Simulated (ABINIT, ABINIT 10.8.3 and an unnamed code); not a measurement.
# ZnGa2S4 (P-42m): one GW calculation in two programs

At matched settings, how closely do two programs agree for ZnGa2S4 (P-42m)?

Method: LDA and many-body steps on it, plane waves, in ABINIT 10.8.3 and the unnamed code.

Most raw output is cut from this account.

## (1) The starting structure

It takes space group P-42m (No. 111, tetragonal). The conventional cell has a = 5.195 Å, b = 5.195 Å, c = 5.369 Å, α = 90.00°, β = 90.00°, γ = 90.00°. Nearest to Zn lie 4 S at 2.33 Å. Nearest to Ga lie 4 S at 2.29 Å. Nearest to S lie 2 Ga at 2.29 Å and 1 Zn at 2.33 Å. Farther neighbours and most contacts between anions are not listed.

The cell and positions are those that the Materials Project relaxed with its own functionals (PBE, PBE+U or r2SCAN), kept fixed.

## (2) Empty states on the mesh, 2×2×2 mesh, 407 bands

This step: ABINIT 10.8.3; DFT, LDA, plane waves, norm-conserving pseudopotentials.

The sums over transitions need many empty states on a uniform mesh; this step solves for them.

run.abi reads:

```
acell 3*1.0 Angstrom
rprim 
  5.194523920000 0.000000000000 0.000000000000
  0.000000000000 5.194523920000 0.000000000000
  0.000000000000 0.000000000000 5.368694140000
ntypat 3
znucl 30 31 16
natom 7
typat 1 2 2 3 3 3 3
xred 
  0.000000000000 0.000000000000 0.000000000000
  0.000000000000 0.500000000000 0.500000000000
  0.500000000000 0.000000000000 0.500000000000
  0.737674620000 0.737674620000 0.244756070000
  0.262325380000 0.262325380000 0.244756070000
  0.262325380000 0.737674620000 0.755243930000
  0.737674620000 0.262325380000 0.755243930000
pp_dirpath "pseudos"
pseudos "Zn.upf, Ga.upf, S.upf"
ecut 45
ngkpt 2 2 2
nshiftk 1
shiftk 0 0 0
kptopt 1
chksymbreak 0
iscf -2
irdden 1
istwfk *1
nband 407
nbdbuf 36
tolwfr 1e-09
nstep 60
prtvol 0
indata_prefix "in"
outdata_prefix "out"
tmpdata_prefix "tmp"
```

Command:

```
> OMP_NUM_THREADS=1 mpirun -n 4 abinit run.abi > log
```

Numbers from this step:

```yaml
gap: 1.823 eV
k_of_the_valence_top: 0, 0, 0
k_of_the_conduction_bottom: 0, 0, 0
least_direct_gap: 1.823 eV
k_points_computed: 6
lowest_point_of_the_top_converged_band_above_the_valence_top: 90.9356 eV
```

On this mesh the gap is 1.823 eV.

The density comes from a self-consistent run that is not shown.

## (3) Screening, 2×2×2 mesh, 177 bands, screening to 141.5 eV

The RPA dielectric matrix is built and inverted for each q.

This step: RPA screening on LDA, plane waves, norm-conserving pseudopotentials.

Changes to run.abi since step 2:

```diff
@@ -25,10 +25,11 @@
 chksymbreak 0
-iscf -2
-irdden 1
 istwfk *1
-nband 407
-nbdbuf 36
-tolwfr 1e-09
-nstep 60
-prtvol 0
+occopt 1
+irdwfk 1
+optdriver 3
+nband 177
+ecuteps 5.2
+inclvkb 2
+awtr 1
+symchi 1
 indata_prefix "in"
```

This step gave:

| Property | Result |
| --- | --- |
| ε∞ with local fields, on this mesh, along the program's q direction | 9.450 |
| the same without local fields | 10.76 |
| plasma frequency | 28.61 eV |
| plane waves in the screening matrix | 539 |

Local fields lower ε∞ by 12 %. On a Γ-centred mesh this coarse the value itself is usually too large, while a short band sum pulls it down.

## (4) ABINIT, norm-conserving, Godby-Needs plasmon pole

The self-energy is evaluated for the states that the input lists, and the levels follow from it, in one-shot runs by the linearised quasiparticle equation.

This step: G0W0 on LDA, plane waves, norm-conserving pseudopotentials.

Changes to run.abi since step 3:

```diff
@@ -28,8 +28,15 @@
 irdwfk 1
-optdriver 3
+optdriver 4
 nband 177
+gwcalctyp 0
+ecutsigx 45
+symsigma 1
+nkptgw 1
+kptgw 
+  0.0000000000 0.0000000000 0.0000000000
+bdgw 
+  42 45
 ecuteps 5.2
-inclvkb 2
-awtr 1
-symchi 1
+irdscr 1
+ppmodel 1
 indata_prefix "in"
```

This step gave:

```
G0W0 gap on the points computed              : 3.245 eV
starting gap on the mesh                     : 1.823 eV
k of the valence top                         : 0, 0, 0
k of the conduction bottom                   : 0, 0, 0
Z at the valence top                         : 0.78
Z at the conduction bottom                   : 0.802
least direct G0W0 gap on the computed points : 3.245 eV
```

The gap on the mesh goes from 1.82 eV to 3.25 eV, a correction of +1.42 eV.

## (5) the unnamed code, norm-conserving, Godby-Needs plasmon pole

This step: unnamed code; G0W0 on LDA, plane waves, norm-conserving pseudopotentials.

G0W0 replaces the xc potential by the self-energy, built once from these orbitals. Only a window of levels is corrected, while the sums run over the empty bands that the input names.

input.yaml reads:

```yaml
crystal:
  lattice:
    - [5.19452392, 0.0, 0.0]
    - [0.0, 5.19452392, 0.0]
    - [0.0, 0.0, 5.36869414]
  atoms:
    - { symbol: Zn, position: [0.0, 0.0, 0.0] }
    - { symbol: Ga, position: [0.0, 0.5, 0.5] }
    - { symbol: Ga, position: [0.5, 0.0, 0.5] }
    - { symbol: S, position: [0.73767462, 0.73767462, 0.24475607] }
    - { symbol: S, position: [0.26232538, 0.26232538, 0.24475607] }
    - { symbol: S, position: [0.26232538, 0.73767462, 0.75524393] }
    - { symbol: S, position: [0.73767462, 0.26232538, 0.75524393] }
kpoints:
  mp_grid: { grid: [2, 2, 2] }
hamiltonian:
  xc: lda
  pseudopotentials: { kind: nc, accuracy: stringent }
scf:
  occupations: { method: fixed }
gw:
  n_empty_bands: 134
  ecut_chi: 141.5
  qp_bands: [v2, c2]
  qp_kpoints: [[0.0, 0.0, 0.0]]
  screening: { model: godby_needs }
  pair_densities: pseudo
  plasmon_pole_fit_frequency: 28.6106
basis:
  ecutwfc: 1224.51
```

Command:

```
> dft run input.yaml --threads 4 --pin off --max-ram 18432MiB --backend cpu --events-out ev --progress --plain --runs-dir out
```

Elapsed: 22 s, on 4 threads; peak memory 1.6 GiB; 87 s of CPU time.

This step gave:

- G0W0 gap on the points computed: 3.233 eV
- starting gap on the mesh: 1.804 eV
- Z at the valence top: 0.7736
- Z at the conduction bottom: 0.7964
- k of the valence top: 0, 0, 0
- k of the conduction bottom: 0, 0, 0
- gap by the linearised equation: 3.240 eV

Against G0W0 in ABINIT (2×2×2 mesh, 177 bands, screening to 141.5 eV, Godby-Needs plasmon pole), the gap moves by −0.012 eV.

## (6) the unnamed code, PAW, contour deformation

This step: G0W0 on LDA, plane waves, PAW.

Changes to input.yaml since step 5:

```diff
@@ -17,3 +17,2 @@
   xc: lda
-  pseudopotentials: { kind: nc, accuracy: stringent }
 scf:
@@ -25,6 +24,2 @@
   qp_kpoints: [[0.0, 0.0, 0.0]]
-  screening: { model: godby_needs }
-  pair_densities: pseudo
-  plasmon_pole_fit_frequency: 28.6106
-basis:
-  ecutwfc: 1224.51
+  screening: { model: contour_deformation }
```

The job ended after 11 s (4 threads; peak memory 0.66 GiB).

Numbers from this step:

- G0W0 gap on the points computed: 3.048 eV
- starting gap on the mesh: 1.806 eV
- Z at the valence top: 0.7435
- Z at the conduction bottom: 0.7705
- k of the valence top: 0, 0, 0
- k of the conduction bottom: 0, 0, 0
- gap by the linearised equation: 3.075 eV

Against G0W0 in ABINIT (2×2×2 mesh, 177 bands, screening to 141.5 eV, Godby-Needs plasmon pole), the gap moves by −0.197 eV.

## (7) the unnamed code, norm-conserving, contour deformation

This step: G0W0 on LDA, plane waves, norm-conserving pseudopotentials.

Changes to input.yaml since step 6:

```diff
@@ -17,2 +17,3 @@
   xc: lda
+  pseudopotentials: { kind: nc, accuracy: stringent }
 scf:
@@ -25 +26,4 @@
   screening: { model: contour_deformation }
+  pair_densities: pseudo
+basis:
+  ecutwfc: 1224.51
```

Elapsed: 26 s, on 4 threads; peak memory 1.6 GiB; 1.7 min of CPU time.

Numbers from this step:

- G0W0 gap on the points computed: 3.173 eV
- starting gap on the mesh: 1.804 eV
- k of the valence top: 0, 0, 0
- k of the conduction bottom: 0, 0, 0
- gap by the linearised equation: 3.197 eV

Against G0W0 in the unnamed code (2×2×2 mesh, 165 bands, screening to 141.5 eV, contour deformation), the gap moves by +0.126 eV.

## (8) Side by side

Times are wall times on the hardware named with each run, good to a factor of about two.

```tsv
run	mesh	bands	screening cutoff (eV)	DFT gap (eV)	gap on the mesh (eV)	direct (eV)	ε∞ used	time
ABINIT, norm-conserving, Godby-Needs plasmon pole	2×2×2	177	141.5	1.823	3.245	3.245	9.45	-
unnamed code, norm-conserving, Godby-Needs plasmon pole	2×2×2	177	141.5	1.804	3.233	-	9.46	22 s
unnamed code, PAW, contour deformation	2×2×2	165	141.5	1.806	3.048	-	9.46	11 s
unnamed code, norm-conserving, contour deformation	2×2×2	177	141.5	1.804	3.173	-	9.46	26 s
```

## (9) Results

```
ABINIT, norm-conserving, Godby-Needs plasmon pole : 3.245 eV
unnamed code, norm-conserving, Godby-Needs plasmon pole : 3.233 eV
unnamed code, PAW, contour deformation                  : 3.048 eV
unnamed code, norm-conserving, contour deformation      : 3.173 eV
known limits                                      : not at the basis limit; no spin-orbit coupling; coarse k mesh
```

In words: unnamed code, norm-conserving, Godby-Needs plasmon pole lies −0.012 eV from ABINIT, norm-conserving, Godby-Needs plasmon pole; the starts differ by −0.020 eV and the shifts by +0.007 eV. The unnamed code solves the quasiparticle equation for its root while ABINIT linearises it; linearised, the unnamed code gives 3.240 eV, −0.005 eV from ABINIT. The unnamed code, PAW, contour deformation lies −0.197 eV from ABINIT, norm-conserving, Godby-Needs plasmon pole; the starts differ by −0.017 eV and the shifts by −0.180 eV. The unnamed code solves the quasiparticle equation for its root while ABINIT linearises it; linearised, the unnamed code gives 3.075 eV, −0.170 eV from ABINIT. The unnamed code, norm-conserving, contour deformation lies −0.072 eV from ABINIT, norm-conserving, Godby-Needs plasmon pole; the starts differ by −0.020 eV and the shifts by −0.052 eV. The unnamed code solves the quasiparticle equation for its root while ABINIT linearises it; linearised, the unnamed code gives 3.197 eV, −0.048 eV from ABINIT. Rows with PAW differ in potentials and in the treatment of core-valence exchange; only pairs with norm-conserving files and the same frequency model test the programs themselves. The unnamed code builds its density on the GW mesh itself and its time holds the whole chain; ABINIT read a density from a denser mesh. Bands and cutoff are finite, so the gap is not at the basis limit. The miss can reach some tenths of an eV and take either sign; the mesh is an error of its own. In the G0W0 runs levels were corrected at 1 k point alone, so a gap called «on the mesh» is the least over those, and an edge elsewhere would be missed. The 2×2×2 mesh is coarse for this cell (its supercell is 10 Å along the shortest edge). The RPA ε∞ on it, from the LDA start, is 9.29 and 9.55; such meshes misread the long-range screening, most where the gap is narrow. The many-body steps are scalar-relativistic: spin-orbit coupling is not in them.

[Paths, hosts, dates, memory and timing lines, banners, echoed tables and standing remarks are left out of the program output.]

[Logs are printed without paths, hosts, clocks, repeated set-up lines and the standing remarks that a program may print on its own settings, such as how far it seeks lower states.]

[Runs of the session that timed out or met a known fault of the program may be left out.]

[Hosts, paths, dates, database ids (printed as entryN), source tags and the programs' standing remarks are cut or masked in the printed files.]

[G0W0 gaps are taken among the corrected bands and points alone; a level outside them can change the order at an edge.]

[Where the unnamed code stands beside ABINIT at settings called matched, ABINIT's density can come from a denser mesh and the files from another edition; pairs whose starting gaps differed by over 0.03 eV were left out, so agreement reads better than it is.]
